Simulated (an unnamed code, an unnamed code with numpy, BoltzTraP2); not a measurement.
# How the level of theory moves the band edges of CdS (Hawleyite), part 2 of 2

Which level of theory is worth its cost for the band edges of CdS (Hawleyite)?

unnamed code; DFT PBEsol, scalar-relativistic, plane waves, PAW (the session's first sound run).

So far, gap on the ground-state mesh (eV): step 2 (the cell as tabulated, PBEsol) 1.00; step 6 (ground state, PBE) 1.15; step 7 (effective masses, PBE) 1.15; step 8 (ground state, r2SCAN) 1.60; step 9 (effective masses, r2SCAN) 1.60.

**10. Self-consistent run, PBEsol with spin–orbit coupling**

This step: DFT PBEsol, spin-orbit coupling, plane waves, PAW (unnamed code).

File input.yaml:

```yaml
crystal:
  lattice:
    - [0.0, 2.9165, 2.9165]
    - [2.9165, 0.0, 2.9165]
    - [2.9165, 2.9165, 0.0]
  atoms:
    - { symbol: Cd, position: [0.0, 0.0, 0.0] }
    - { symbol: S, position: [0.75, 0.75, 0.75] }
kpoints:
  mp_grid: { grid: [8, 8, 8] }
hamiltonian:
  xc: pbesol
  pseudopotentials: { kind: paw_fr }
scf:
  occupations: { method: gaussian, width: 0.01 }
output:
  forces: true
  stress: true
  eigenvalues: true
  populations: true
magnetization:
  noncollinear: true
  spin_orbit: true
```

Launch:

```bash
> dft run input.yaml --threads 4 --pin off --max-ram 9216MiB --backend cpu --events-out ev --progress --plain --runs-dir out
```

Numbers of over 12 decimals in the logs are rounded to 6 here.

Log:

```text
[...]
non-collinear run that drives no moment, with spin-orbit: no starting moment large enough to seed its density (crystal.atoms[].spin), no starting occupations that ask for one, no magnetisation constraint and no magnetic field, so the semilocal B_xc is pinned to zero
Crystal: 2 atoms, lattice volume = 49.615 Å³
[...]
k-point 2: bands = [... 22 lower, 6.3823, 6.3823, 6.4033, 6.4366, 9.4648, 9.4648, 12.9273, 12.9273, ... 4 higher]
  k-point 28: bands = [... 22 lower, 4.4418, 4.5290, 4.5652, 4.5977, 12.0860, 12.1085, 12.1509, 12.1852, ... 4 higher]
--- Löwdin populations: 2 sites ---
  site symbol       q [e]
     0     Cd     18.7392
     1      S      7.0556
  spilling = 0.007890 (of n_electrons = 26.000000)
[key lines of the parts left out:]
SCF converged after 7 iterations
Magnetization: |M| = 0.0000 μB,  M = (+0.0000, +0.0000, +0.0000) μB
Free energy (F): -9072.870221 eV
Fermi energy:    7.313977 eV
P = ⅓ Tr σ = -0.3324 GPa (-3.324 kbar)
```

Elapsed: 3.3 s, on 4 threads of Arm Neoverse V2, shared host; peak memory 0.51 GiB; 12 s of CPU time.

This step gave:

```yaml
free_energy: -9072.8702 eV
pressure: -0.3324 GPa
energy_per_atom: -4536.4351 eV
gap_on_the_ground_state_mesh: 0.9883 eV
direct_gap_on_the_ground_state_mesh: 0.9883 eV
```

Between step 4 and this run (PBEsol spin-orbit) the value for the gap on the ground-state mesh moves from 0.864 eV to 0.988 eV.

**11. Curvature at the band edges, PBEsol with spin–orbit coupling**

input.yaml, the sections that differ from step 10:

```yaml
scf:
  occupations: { method: gaussian, width: 0.01 }
  n_extra_bands: 16
output:
  eigenvalues: true
  eigenstates:
    kpoints:
      - [0.0, 0.0, 0.0]
      - [0.0, 0.003713403, 0.003713403]
      - [0.003713403, 0.0, 0.003713403]
      - [0.003713403, 0.003713403, 0.0]
      - [0.002625773, 0.002625773, 0.005251545]
      - [-0.002625773, 0.002625773, 0.0]
      - [0.002625773, 0.005251545, 0.002625773]
      - [-0.002625773, 0.0, 0.002625773]
      [... 98 more points cut here ...]
checkpoint:
  read: start.run
  write: ck
  compress: false
  write_wavefunctions: false
  write_every: 100000
# crystal, kpoints, hamiltonian, magnetization: as in step 10
```

Log:

```text
[...]
Crystal: 2 atoms, lattice volume = 49.615 Å³
Basis set: ecut = 420 eV, 941 PW (Γ)
Bands: 42, of which v1, the nominal top of the filled ones, is band 26 counted from 1 (25 counted from 0)
Symmetry: 24 space group operations + 24 with time reversal
[...]
k-points: 29 of 512 (time reversal used)
[...]
k-point 0: bands = [... 22 lower, 6.8198, 6.8198, 6.8198, 6.8198, 7.8081, 7.8081, 12.9342, 12.9342, ... 12 higher]
  k-point 1: bands = [... 22 lower, 6.6649, 6.6649, 6.6849, 6.7090, 8.6737, 8.6737, 12.8776, 12.8776, ... 12 higher]
  k-point 2: bands = [... 22 lower, 6.3824, 6.3824, 6.4033, 6.4366, 9.4648, 9.4648, 12.9274, 12.9274, ... 12 higher]
  k-point 28: bands = [... 22 lower, 4.4418, 4.5291, 4.5652, 4.5977, 12.0861, 12.1085, 12.1509, 12.1852, ... 12 higher]
[key lines of the parts left out:]
SCF converged after 3 iterations
Magnetization: |M| = 0.0000 μB,  M = (+0.0000, +0.0000, +0.0000) μB
Free energy (F): -9072.870236 eV
Fermi energy:    7.314018 eV
```

Run time: 12 s. Hardware: 4 threads; peak memory 0.51 GiB; 48 s of CPU time.

Numbers from this step:

* gap: 0.9883 eV
* valence splittings: 0.0435 eV below the top, at the valence-band maximum
* split-off energy at Γ: 0.0435 eV
* least direct gap at the extrema: 0.9883 eV

Principal masses from central differences at 0.008 and 0.03 1/Å; none where several bands meet, where no mass tensor could be fitted or where the gap at the point is too small for a parabola. Band extrema:

| band | point | k1 | k2 | k3 | valleys in the zone | degeneracy | E - E_VBM (eV) | direct gap there (eV) | m1 (m_e) | m2 (m_e) | m3 (m_e) | DOS mass of one valley (m_e) | conductivity mass (m_e) | non-parabolicity (1/eV) |
| --- | --- | --- | --- | --- | --- | --- | --- | --- | --- | --- | --- | --- | --- | --- |
| conduction | Γ | 0 | 0 | 0 | 1 | 2 | 0.9883 | 0.9883 | 0.112 | 0.112 | 0.112 | 0.112 | 0.112 | 0.98 |
| valence | Γ | 0 | 0 | 0 | 1 | 4 | 0 | 0.9883 | - | - | - | - | - | - |

The gap goes from 1.00 eV at the first level to 0.99 eV, with spin–orbit coupling as the only change.

**12. Self-consistent run, r2SCAN with spin–orbit coupling**

The same cell under r2SCAN with spin–orbit coupling, with the cutoff that its files recommend.

This step: DFT r2SCAN, spin-orbit coupling, plane waves, PAW (unnamed code).

input.yaml, the sections that differ from step 11:

```yaml
hamiltonian:
  xc: r2scan
  pseudopotentials: { kind: paw_fr }
scf:
  occupations: { method: gaussian, width: 0.01 }
output:
  forces: true
  stress: true
  eigenvalues: true
  populations: true
# crystal, kpoints, magnetization: as in step 11
# checkpoint: removed
```

Log:

```text
[...]
Crystal: 2 atoms, lattice volume = 49.615 Å³
Basis set: ecut = 500 eV, 1243 PW (Γ), exchange–correlation on 128×128×128 points (64 copies of the dense FFT grid, shifted against one another)
Bands: 34, of which v1, the nominal top of the filled ones, is band 26 counted from 1 (25 counted from 0)
[...]
k-point 2: bands = [... 22 lower, 6.2246, 6.2246, 6.2417, 6.2745, 9.8758, 9.8758, 13.3512, 13.3512, ... 4 higher]
  k-point 28: bands = [... 22 lower, 4.2958, 4.3773, 4.3857, 4.4171, 12.3571, 12.3790, 12.5871, 12.6191, ... 4 higher]
--- Löwdin populations: 2 sites ---
  site symbol       q [e]
     0     Cd     18.6928
     1      S      7.1210
  spilling = 0.007160 (of n_electrons = 26.000000)
[key lines of the parts left out:]
SCF converged after 7 iterations
Magnetization: |M| = 0.0000 μB,  M = (+0.0000, +0.0000, +0.0000) μB
Free energy (F): -9167.234162 eV
Fermi energy:    7.448716 eV
P = ⅓ Tr σ = 1.4075 GPa (14.075 kbar)
```

It took 8.5 s on 4 threads; peak memory 0.67 GiB.

This step gave:

* free energy: -9167.2342 eV
* pressure: 1.407 GPa
* energy per atom: -4583.6171 eV
* gap on the ground-state mesh: 1.582 eV
* direct gap on the ground-state mesh: 1.582 eV

Against step 10 (now r2SCAN spin-orbit and cutoff 500 eV), the gap on the ground-state mesh goes from 0.988 to 1.58 eV. The first move goes the expected way: in the generalised Kohn-Sham scheme the meta-GGA's τ-dependent potential widens gaps.

**13. Curvature at the band edges, r2SCAN with spin–orbit coupling**

The geometry of step 11 again, with the functional and the cutoff changed.

input.yaml, the sections that differ from step 12:

```yaml
scf:
  occupations: { method: gaussian, width: 0.01 }
  n_extra_bands: 16
output:
  eigenvalues: true
  eigenstates:
    kpoints:
      - [0.0, 0.0, 0.0]
      - [0.0, 0.003713403, 0.003713403]
      - [0.003713403, 0.0, 0.003713403]
      - [0.003713403, 0.003713403, 0.0]
      - [0.002625773, 0.002625773, 0.005251545]
      - [-0.002625773, 0.002625773, 0.0]
      - [0.002625773, 0.005251545, 0.002625773]
      - [-0.002625773, 0.0, 0.002625773]
      [... 98 more points cut here ...]
checkpoint:
  read: start.run
  write: ck
  compress: false
  write_wavefunctions: false
  write_every: 100000
# crystal, kpoints, hamiltonian, magnetization: as in step 12
```

Log:

```text
[...]
Crystal: 2 atoms, lattice volume = 49.615 Å³
Basis set: ecut = 500 eV, 1243 PW (Γ), exchange–correlation on 128×128×128 points (64 copies of the dense FFT grid, shifted against one another)
Bands: 42, of which v1, the nominal top of the filled ones, is band 26 counted from 1 (25 counted from 0)
Symmetry: 24 space group operations + 24 with time reversal
[...]
k-point 0: bands = [... 22 lower, 6.6576, 6.6576, 6.6576, 6.6576, 8.2398, 8.2398, 13.4248, 13.4248, ... 12 higher]
  k-point 1: bands = [... 22 lower, 6.5067, 6.5067, 6.5235, 6.5472, 9.0347, 9.0347, 13.3436, 13.3436, ... 12 higher]
  k-point 2: bands = [... 22 lower, 6.2246, 6.2246, 6.2417, 6.2746, 9.8758, 9.8758, 13.3512, 13.3512, ... 12 higher]
  k-point 28: bands = [... 22 lower, 4.2959, 4.3773, 4.3858, 4.4171, 12.3571, 12.3790, 12.5871, 12.6191, ... 12 higher]
[key lines of the parts left out:]
SCF converged after 3 iterations
Magnetization: |M| = 0.0000 μB,  M = (+0.0000, +0.0000, +0.0000) μB
Free energy (F): -9167.234162 eV
Fermi energy:    7.448764 eV
```

Wall time 23 s (4 threads); peak memory 0.69 GiB.

This step gave:

```yaml
gap: 1.582 eV
valence_splittings: 0.0393 eV below the top, at the valence-band maximum
split_off_energy_at_gamma: 0.0393 eV
least_direct_gap_at_the_extrema: 1.582 eV
```

Principal masses from central differences at 0.008 and 0.03 1/Å; none where several bands meet, where no mass tensor could be fitted or where the gap at the point is too small for a parabola. Band extrema:

| band | point | k1 | k2 | k3 | valleys in the zone | degeneracy | E - E_VBM (eV) | direct gap there (eV) | m1 (m_e) | m2 (m_e) | m3 (m_e) | DOS mass of one valley (m_e) | conductivity mass (m_e) | non-parabolicity (1/eV) |
| --- | --- | --- | --- | --- | --- | --- | --- | --- | --- | --- | --- | --- | --- | --- |
| conduction | Γ | 0 | 0 | 0 | 1 | 2 | 1.582 | 1.582 | 0.154 | 0.154 | 0.154 | 0.154 | 0.154 | - |
| valence | Γ | 0 | 0 | 0 | 1 | 4 | 0 | 1.582 | - | - | - | - | - | - |

The gap goes from 1.00 eV at the first level to 1.58 eV.

**14. The levels side by side**

This step: a comparison of the levels above (unnamed code with numpy post-processing).

Conductivity masses. Electrons: from the curvature at the edge. Holes: thermal values at 300 K, over all valleys and branches. CPU times add up the ground-state, band and mass runs of each level on shared hosts; where the first level's ground state is a relaxation, they do not compare like with like.

| level | gap (eV) | VBM | CBM | electron conductivity mass (mₑ) | hole conductivity mass (mₑ) | CPU (s) |
| --- | --- | --- | --- | --- | --- | --- |
| PBEsol, PAW | 1.003 | Γ | Γ | 0.112 | 0.826 | 32 |
| LDA, PAW | 0.864 | Γ | Γ | 0.0979 | 0.845 | 24 |
| PBE, PAW | 1.145 | Γ | Γ | 0.125 | 0.874 | 25 |
| r2SCAN, PAW | 1.596 | Γ | Γ | 0.154 | 0.889 | 46 |
| PBEsol, spin-orbit coupling, PAW | 0.988 | Γ | Γ | 0.112 | 0.945 | 119 |
| r2SCAN, spin-orbit coupling, PAW | 1.582 | Γ | Γ | 0.154 | 0.956 | 233 |

**15. Summary of results**

```yaml
pbesol_paw: gap 1.00 eV, Γ to Γ, electron conductivity mass 0.112 mₑ
lda_paw: gap 0.86 eV, Γ to Γ, electron conductivity mass 0.0979 mₑ
pbe_paw: gap 1.15 eV, Γ to Γ, electron conductivity mass 0.125 mₑ
r2scan_paw: gap 1.60 eV, Γ to Γ, electron conductivity mass 0.154 mₑ
pbesol_spin_orbit_coupling_paw: gap 0.99 eV, Γ to Γ, electron conductivity mass 0.112 mₑ
r2scan_spin_orbit_coupling_paw: gap 1.58 eV, Γ to Γ, electron conductivity mass 0.154 mₑ
```

In words: The electron mass follows the gap, from 0.098 to 0.15 mₑ, so it needs a level that gets the gap right. At the common cell the levels leave pressures from -2.5 to 2.8 GPa; each relaxed on its own would give another gap. Spin–orbit coupling changes the gap by -0.01 eV. The widest gap comes from a level without spin–orbit coupling, which acts on the edges that have heavy-atom p or d character. Every level here is semilocal, and such functionals tend to give gaps that are too small, so their spread is no measure of the error. All levels share one cell, so the differences come from the level of theory, with the cutoffs and files that go with it.

[Launcher and loader lines and one remark on files are left out of these logs.]

[Logs are printed without paths, hosts, clocks, repeated set-up lines and the standing remarks that a program may print on its own settings, such as how far it seeks lower states.]

[Hosts, paths, dates, database ids (printed as entryN), source tags and the programs' standing remarks are cut or masked in the printed files.]
